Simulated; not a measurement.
# What AlCu (Pm-3m) distorts into, part 2 of 3

Wanted: the energy along a soft mode of AlCu (Pm-3m) and the structure at the end.

DFT PBEsol, scalar-relativistic, plane waves, PAW.

So far, highest frequency on the path or at a solved wavevector (cm⁻¹): step 2 (the dispersion) 330. Also lowest frequency on the path (cm⁻¹): step 2 -49.2.

**5. Energy along the mode, all amplitudes (two of the runs are shown above)**

An imaginary frequency means negative curvature, so the energy should fall and then rise again as anharmonic terms take over.

Numbers from this step:

| Property | Result |
| --- | --- |
| depth at the lowest point sampled | 2.841 meV/atom |
| largest atomic shift at that point | 0.14 Å |

Energy from the parent against largest atomic shift:

```
largest atomic shift (Å)  energy from the parent (meV/atom)
                   0.000                                  0
                   0.040                             -0.306
                   0.080                              -1.28
                   0.140                              -2.84
                   0.220                             -0.403
                   0.320                               21.7
```

Displacement at unit largest shift by atom:

```
atom  x (Å)  y (Å)  z (Å)  size
 Al1   0.00  -0.60   0.41  0.73
 Al2   0.00   0.60  -0.41  0.73
 Cu3   0.00   0.56  -0.83  1.00
 Cu4   0.00  -0.56   0.83  1.00
```

The lowest of the steps tried is at 0.14 Å, 2.84 meV/atom below the parent; the bottom of the well need not coincide with a step.

**6. Relaxation from the frozen mode**

Starting from the lowest point found, all atoms and the cell are let go, so that strain and other modes of the same symmetry can join in.

input.yaml reads:

```yaml
crystal:
  lattice:
    - [-2.9551046821, 0.0, 0.0]
    - [0.0, -2.9551046821, -2.9551046821]
    - [0.0, -2.9551046821, 2.9551046821]
  atoms:
    - { symbol: Al, position: [0.0, 0.5045324799, 0.52410354] }
    - { symbol: Al, position: [0.0, 0.9954675201, -0.02410354] }
    - { symbol: Cu, position: [0.5, 0.0061908398, 0.4670773706] }
    - { symbol: Cu, position: [0.5, 0.4938091602, 0.0329226294] }
kpoints:
  mp_grid: { grid: [14, 10, 10] }
hamiltonian:
  xc: pbesol
scf:
  occupations: { method: methfessel_paxton, width: 0.15 }
output:
  forces: true
  stress: true
  eigenvalues: true
  write_density: true
  write_potential: true
  elf: true
  volumetric_format: npy
relax:
  adjacent_minimum: "off"
  f_tol: 0.002
  max_steps: 120
  cell: { stress_tol: 0.03 }
```

On the command line:

```bash
$ dft run input.yaml --threads 4 --pin off --max-ram 7168MiB --backend cpu --events-out ev --progress --plain --runs-dir out
```

Numbers of over 12 decimals in the logs are rounded to 6 here.

What it wrote:

```text
[...]
Crystal: 4 atoms, lattice volume = 51.612 Å³
Basis set: ecut = 420 eV, 985 PW (Γ), exchange–correlation on 40×60×60 points (8 copies of the dense FFT grid, shifted against one another)
Bands: 27, of which v1, the nominal top of the filled ones, is band 22 counted from 1 (21 counted from 0)
Symmetry: 4 space group operations
[...]
k-points: 416 of 1400
[...]
SCF iter   1: F=—  HF=-14227.290849 eV  |F-HF|=—  |Δ(HF+E_count)|=         —  Δρ=1.74e-2  dr2=8.01e-2  ethr=1.77e-3  ⟨swp⟩=5.3  Hψ=47238  notcnv=0
[...]
SCF iter   7: F=-14227.274440 eV  HF=-14227.274440 eV  |F-HF|=8.13e-9  |Δ(HF+E_count)|=   3.33e-7  S|Δr|=    0.00e0  Δρ=3.48e-6  dr2=7.80e-9  ethr=2.27e-10  ⟨swp⟩=9.5  Hψ=76195  notcnv=0
SCF 1 converged in 7 iterations: F = -14227.274440 eV  dr2 = 7.80e-9
[...]
relax step   1: F+E_penalty+E_count = -14227.27444021 eV  Δ(F+E_penalty+E_count) = +0.000e0 eV  max|allowed force component| = 3.356e-2 eV/Å  Δτ_max = 0.0000 Å  P = +0.428 GPa  Ω = 51.612 Å³  (7 SCF iters, dr2 threshold 1.00e-7 eV, accepted)
Crystal: 4 atoms, lattice volume = 51.704 Å³
Basis set: ecut = 420 eV, 999 PW (Γ), exchange–correlation on 40×60×60 points (8 copies of the dense FFT grid, shifted against one another)
[...]
SCF iter   5: F=-14227.287815 eV  HF=-14227.287815 eV  |F-HF|=6.50e-8  |Δ(HF+E_count)|=   4.47e-7  S|Δr|=    0.00e0  Δρ=1.77e-5  dr2=1.73e-7  ethr=9.09e-10  ⟨swp⟩=6.4  Hψ=74933  notcnv=0
SCF 2 converged in 5 iterations: F = -14227.287815 eV  dr2 = 1.73e-7
relax step   2: F+E_penalty+E_count = -14227.28781486 eV  Δ(F+E_penalty+E_count) = -1.337e-2 eV  max|allowed force component| = 5.777e-2 eV/Å  Δτ_max = 0.0074 Å  P = +0.154 GPa  Ω = 51.704 Å³  energy of the carried Pulay correction = -4.198e-5 eV  (5 SCF iters, dr2 threshold 4.00e-7 eV, accepted)
Crystal: 4 atoms, lattice volume = 51.935 Å³
Basis set: ecut = 420 eV, 1017 PW (Γ), exchange–correlation on 40×60×60 points (8 copies of the dense FFT grid, shifted against one another)
[...]
SCF iter   6: F=-14227.342753 eV  HF=-14227.342754 eV  |F-HF|=1.65e-7  |Δ(HF+E_count)|=   1.46e-6  S|Δr|=    0.00e0  Δρ=2.60e-5  dr2=3.19e-7  ethr=9.09e-10  ⟨swp⟩=8.5  Hψ=93824  notcnv=0
SCF 3 converged in 6 iterations: F = -14227.342753 eV  dr2 = 3.19e-7
relax step   3: F+E_penalty+E_count = -14227.34275345 eV  Δ(F+E_penalty+E_count) = -5.494e-2 eV  max|allowed force component| = 1.252e-1 eV/Å  Δτ_max = 0.0271 Å  P = -0.434 GPa  Ω = 51.935 Å³  energy of the carried Pulay correction = -1.472e-4 eV  (6 SCF iters, dr2 threshold 4.00e-7 eV, accepted)
[... from here on, the SCF cycles and remarks between the steps are left out ...]
relax step   4: F+E_penalty+E_count = -14227.39663410 eV  Δ(F+E_penalty+E_count) = -5.388e-2 eV  max|allowed force component| = 6.765e-2 eV/Å  Δτ_max = 0.1062 Å  P = +1.563 GPa  Ω = 51.176 Å³  energy of the carried Pulay correction = +1.998e-4 eV  (8 SCF iters, dr2 threshold 4.00e-7 eV, accepted)
relax step   5: F+E_penalty+E_count = -14227.39029855 eV  Δ(F+E_penalty+E_count) = +6.336e-3 eV  max|allowed force component| = 2.020e-1 eV/Å  Δτ_max = 0.0225 Å  P = +0.777 GPa  Ω = 51.509 Å³  energy of the carried Pulay correction = +4.709e-5 eV  (6 SCF iters, dr2 threshold 4.00e-7 eV, rejected (line search))
relax step   6: F+E_penalty+E_count = -14227.40966522 eV  Δ(F+E_penalty+E_count) = -1.303e-2 eV  max|allowed force component| = 7.851e-3 eV/Å  Δτ_max = 0.0097 Å  P = -0.262 GPa  Ω = 51.857 Å³  energy of the carried Pulay correction = -1.118e-4 eV  (11 SCF iters, accepted)
relax step   7: F+E_penalty+E_count = -14227.41002855 eV  Δ(F+E_penalty+E_count) = -3.633e-4 eV  max|allowed force component| = 6.895e-4 eV/Å  Δτ_max = 0.0051 Å  P = +0.058 GPa  Ω = 51.727 Å³  energy of the carried Pulay correction = -5.267e-5 eV  (5 SCF iters, dr2 threshold 4.00e-7 eV, accepted)
relax step   8: F+E_penalty+E_count = -14227.41005582 eV  Δ(F+E_penalty+E_count) = -2.727e-5 eV  max|allowed force component| = 4.386e-4 eV/Å  Δτ_max = 0.0005 Å  P = +0.002 GPa  Ω = 51.749 Å³  energy of the carried Pulay correction = -6.245e-5 eV  (4 SCF iters, dr2 threshold 7.17e-8 eV, accepted)
relax step   9: F+E_penalty+E_count = -14227.41155375 eV  Δ(F+E_penalty+E_count) = -1.498e-3 eV  max|allowed force component| = 1.744e-4 eV/Å  Δτ_max = 0.0000 Å  P = +0.065 GPa  Ω = 51.749 Å³  stress off target by 1.62e-1 GPa  SCF on the basis re-selected at this cell (its energy is not comparable with the rows above)  (7 SCF iters)
relax step  10: F+E_penalty+E_count = -14227.41156610 eV  Δ(F+E_penalty+E_count) = -1.235e-5 eV  max|allowed force component| = 1.265e-4 eV/Å  Δτ_max = 0.0004 Å  P = +0.006 GPa  Ω = 51.774 Å³  energy of the carried Pulay correction = -1.126e-5 eV  (4 SCF iters, dr2 threshold 6.53e-8 eV, accepted)
[...]
SCF iter   6: F=-14227.411575 eV  HF=-14227.411575 eV  |F-HF|=7.28e-12  |Δ(HF+E_count)|=  5.82e-11  S|Δr|=    0.00e0  Δρ=1.34e-7  dr2=9.83e-12  ethr=1.00e-12  ⟨swp⟩=4.0  Hψ=51430  notcnv=0
SCF 11 converged in 6 iterations: F = -14227.411575 eV  dr2 = 9.83e-12
relax step  11: F+E_penalty+E_count = -14227.41157466 eV  Δ(F+E_penalty+E_count) = -8.553e-6 eV  max|allowed force component| = 1.170e-4 eV/Å  Δτ_max = 0.0000 Å  P = +0.005 GPa  Ω = 51.774 Å³  stress off target by 7.48e-3 GPa  SCF on the basis re-selected at this cell (its energy is not comparable with the rows above)  (6 SCF iters)
[...]
SCF converged after 6 iterations
[...]
Free energy (F): -14227.411575 eV
[...]
Internal energy: -14227.411968 eV  (E = F + TS)
E sigma→0 (E₀):  -14227.411673 eV
Entropy (-TS):   0.000394 eV (0.098 meV/atom)
Fermi energy:    13.443057 eV
[...]
--- Forces (eV/Å), atoms counted from 1 ---
  atom   1  Al     0.00000000    -0.00011695     0.00008301
  atom   2  Al    -0.00000000     0.00011695    -0.00008301
  atom   3  Cu    -0.00000000     0.00002773    -0.00001648
  atom   4  Cu     0.00000000    -0.00002773     0.00001648
  max |Σ_I F_I| component: 1.36e-20 eV/Å
--- Stress (GPa, compression-positive) ---
        0.003124       0.000000       0.000000
        0.000000       0.006569      -0.000989
        0.000000      -0.000989       0.006413
  P = ⅓ Tr σ = 0.0054 GPa (0.054 kbar)
--- Band table (eV; the first three rows and the last of 416) ---
  k-point 0: bands = [... 18 lower, 9.7809, 9.8613, 10.1492, 11.4661, 12.9215, 16.7061, 17.0883, 18.7770, ... 1 higher]
  k-point 1: bands = [... 18 lower, 9.8584, 9.9493, 10.0069, 12.0323, 13.0004, 16.1213, 16.6483, 19.4725, ... 1 higher]
  k-point 2: bands = [... 18 lower, 9.7589, 9.8506, 10.4565, 12.6573, 13.6389, 15.1351, 15.9443, 20.7854, ... 1 higher]
  k-point 415: bands = [... 18 lower, 10.3913, 10.3913, 10.5764, 10.5764, 13.1457, 13.1457, 13.7798, 13.7799, ... 1 higher]
--- Relaxed structure (9 steps of the walk, 8 accepted, 2 SCFs on fresh bases) ---
  F+E_penalty+E_count = -14227.41157466 eV   max|allowed force component| = 1.170e-4 eV/Å   (the final SCF, on the basis selected at the relaxed cell)
  cell:  # Å, volume = 51.7737 Å³
    - [-2.728502, 0.0, 0.0]
    - [0.0, -3.016278, -3.016282]
    - [0.0, -3.145450, 3.145454]
  atoms:
    - { symbol: Al, position: [0.0, 0.499999, 0.552779] }
    - { symbol: Al, position: [0.0, 1.000001, -0.052779] }
    - { symbol: Cu, position: [0.500000, -5.463002868966171e-7, 0.434049] }
    - { symbol: Cu, position: [0.500000, 0.500001, 0.065951] }
```

The job ended after 1.9 min (4 threads of Intel Xeon 6975P-C (Granite Rapids), shared host; peak memory 0.75 GiB).

The steps of the relaxation:

```
step  energy less that of the first step (eV)  largest force component (eV/Å)  pressure (GPa)  volume (Å³)
   1                                   0.0000                          0.0336            0.43        51.61
   2                                  -0.0134                          0.0578            0.15        51.70
   3                                  -0.0683                          0.1252           -0.43        51.94
   4                                  -0.1222                          0.0676            1.56        51.18
   5                                  -0.1159                          0.2020            0.78        51.51
   6                                  -0.1352                          0.0079           -0.26        51.86
   7                                  -0.1356                          0.0007            0.06        51.73
   8                                  -0.1356                          0.0004            0.00        51.75
  9*                                  -0.1371                          0.0002            0.07        51.75
  10                                  -0.1371                          0.0001            0.01        51.77
 11*                                  -0.1371                          0.0001            0.01        51.77
```

Relaxation steps marked * repeat the geometry before them on a plane-wave basis chosen anew for their cell, so energy and pressure can jump there. Relaxation step 5 was tried and not accepted.

Forces are held to the 4 operations that the run works with; a distortion that breaks them can't arise in this run.

```
     cell as run  before  after  change
           a (Å)   2.955  2.729  -7.7 %
           b (Å)   4.179  4.266  +2.1 %
           c (Å)   4.179  4.448  +6.4 %
volume (Å³/atom)   12.90  12.94  +0.3 %
```

The atoms that moved most (Å, as changes of fractional coordinates times the final cell):

```
atom     dx      dy      dz  length
 Cu4  0.000  -0.123   0.085   0.149
 Cu3  0.000   0.123  -0.085   0.149
 Al2  0.000   0.077  -0.104   0.129
 Al1  0.000  -0.077   0.104   0.129
```

The relaxed structure:

```xyz
4
Lattice="-2.7285 0.0000 0.0000 0.0000 -3.0163 -3.0163 0.0000 -3.1454 3.1455" Properties=species:S:1:pos:R:3 pbc="T T T"
Al    0.0000   -3.2469    0.2306
Al    0.0000   -2.8503   -3.1823
Cu   -1.3643   -1.3653    1.3653
Cu   -1.3643   -1.7156   -1.3007
```

This step gave:

```
pressure        : 0.005369 GPa
volume per atom : 12.94 Å³
```

ELF in the ac plane at fractional y = 0.000, with atoms of Al and Cu within 0.2 Å of it. It is the smooth field of the valence electrons, not physical close to the nuclei.

Ten even steps from '_' (0.01) to '@' (0.93):
```
....____==**********==____..
..______--++******++--______
______..==++++++++++==..____
____..--++++++++++++++--..__
----==++++++======++++++==--
********++====--====++******
******++==--::::::--==++****
****++--::::::..::::::--++**
++==--::....::::::....::--==
==--::....::::::::::....::--
--::....::--==++==--::....::
--::....::==%%@@%%==::....::
::::....::++@@@@@@++::....::
::::....::==%%@@%%==::....::
--::::..::--==++==--::..::::
----::::::::::::::::::::::--
------::::..........::::----
======--::::......::::--====
==++++++==----::----==++++++
--==++****++++==++++****++==
__..--++**************++--..
______--****##**##****--____
..____..++**######**++..____
```
Columns run along a (2.7 Å), rows up along c (4.4 Å). Atoms in or near the plane, at fractional coordinates: Al at (0.00, 0.95), Cu at (0.50, 0.43).

Valence density in the ac plane at fractional y = 0.000, with atoms of Al and Cu within 0.2 Å of it. It is the smooth field of the valence electrons, not physical close to the nuclei.

Ten steps, logarithmic in the rise over the least value, from '0' (0 e/Å³) to '9' (70 e/Å³):
```
00000000000000
00000000000000
00000000000000
00000000000000
00000000000000
00000000000000
00000000000000
00000000000000
00000112110000
00001234321000
00012467642100
00013689863100
00024799974200
00013689863100
00012467642100
00001234321000
00000112110000
00000001000000
00000000000000
00000000000000
00000000000000
00000000000000
00000000000000
```
Columns run along a (2.7 Å), rows up along c (4.4 Å). Atoms in or near the plane, at fractional coordinates: Al at (0.00, 0.95), Cu at (0.50, 0.43).

Electrostatic potential energy in the ac plane at fractional y = 0.000, with atoms of Al and Cu within 0.2 Å of it. With pseudopotentials it is smooth inside the atoms' cores, unlike the true potential.

Values in eV, 22 rows by 14 columns, each cell a mean:
```
  9   8   2  -5  -4   4   9  11   9   4  -4  -5   2   8
  8   7   1  -5  -4   4  10  11  10   4  -4  -5   1   7
  3   1  -3  -6  -1   6  10  12  10   6  -1  -6  -3   1
 -4  -5  -5  -3   4   9  12  12  12   9   4  -3  -5  -5
 -4  -3  -1   4   8  11  13  13  13  11   8   4  -1  -3
  4   5   7   9  11  12  13  13  13  12  11   9   7   5
 10  11  11  11  11  11  11  10  11  11  11  11  11  11
 13  13  12  11   9   6   2   1   2   6   9  11  12  13
 13  13  12   9   2  -7 -15 -18 -15  -7   2   9  12  13
 13  13  11   4 -10 -25 -33 -36 -33 -25 -10   4  11  13
 13  13   9  -3 -22 -37 -41 -42 -41 -37 -22  -3   9  13
 13  12   8  -8 -29 -41 -42 -42 -42 -41 -29  -8   8  12
 13  12   8  -8 -29 -41 -42 -42 -42 -41 -29  -8   8  12
 13  13   9  -3 -22 -36 -41 -42 -41 -36 -22  -3   9  13
 13  13  11   4 -10 -24 -33 -35 -33 -24 -10   4  11  13
 13  13  12   9   3  -7 -14 -17 -14  -7   3   9  12  13
 11  11  11  10   9   6   3   2   3   6   9  10  11  11
  6   7   8  10  10  11  11  10  11  11  10  10   8   7
 -2  -1   2   6   9  11  12  13  12  11   9   6   2  -1
 -5  -6  -5  -1   6  10  12  13  12  10   6  -1  -5  -6
  0  -1  -5  -5   1   8  11  12  11   8   1  -5  -5  -1
  7   5   0  -6  -3   5  10  11  10   5  -3  -6   0   5
```
Columns run along a (2.7 Å; values clipped at the 3rd and 97th percentile), rows up along c (4.4 Å). Atoms in or near the plane, at fractional coordinates: Al at (0.00, 0.95), Cu at (0.50, 0.43).

The distorted start has space group P2/m; the relaxation ends in Pmma.

(Part 2 of 3 ends here.)

[Logs are printed without paths, hosts, clocks, repeated set-up lines and the standing remarks that a program may print on its own settings, such as how far it seeks lower states.]

[Hosts, paths, dates, database ids (printed as entryN), source tags and the programs' standing remarks are cut or masked in the printed files.]
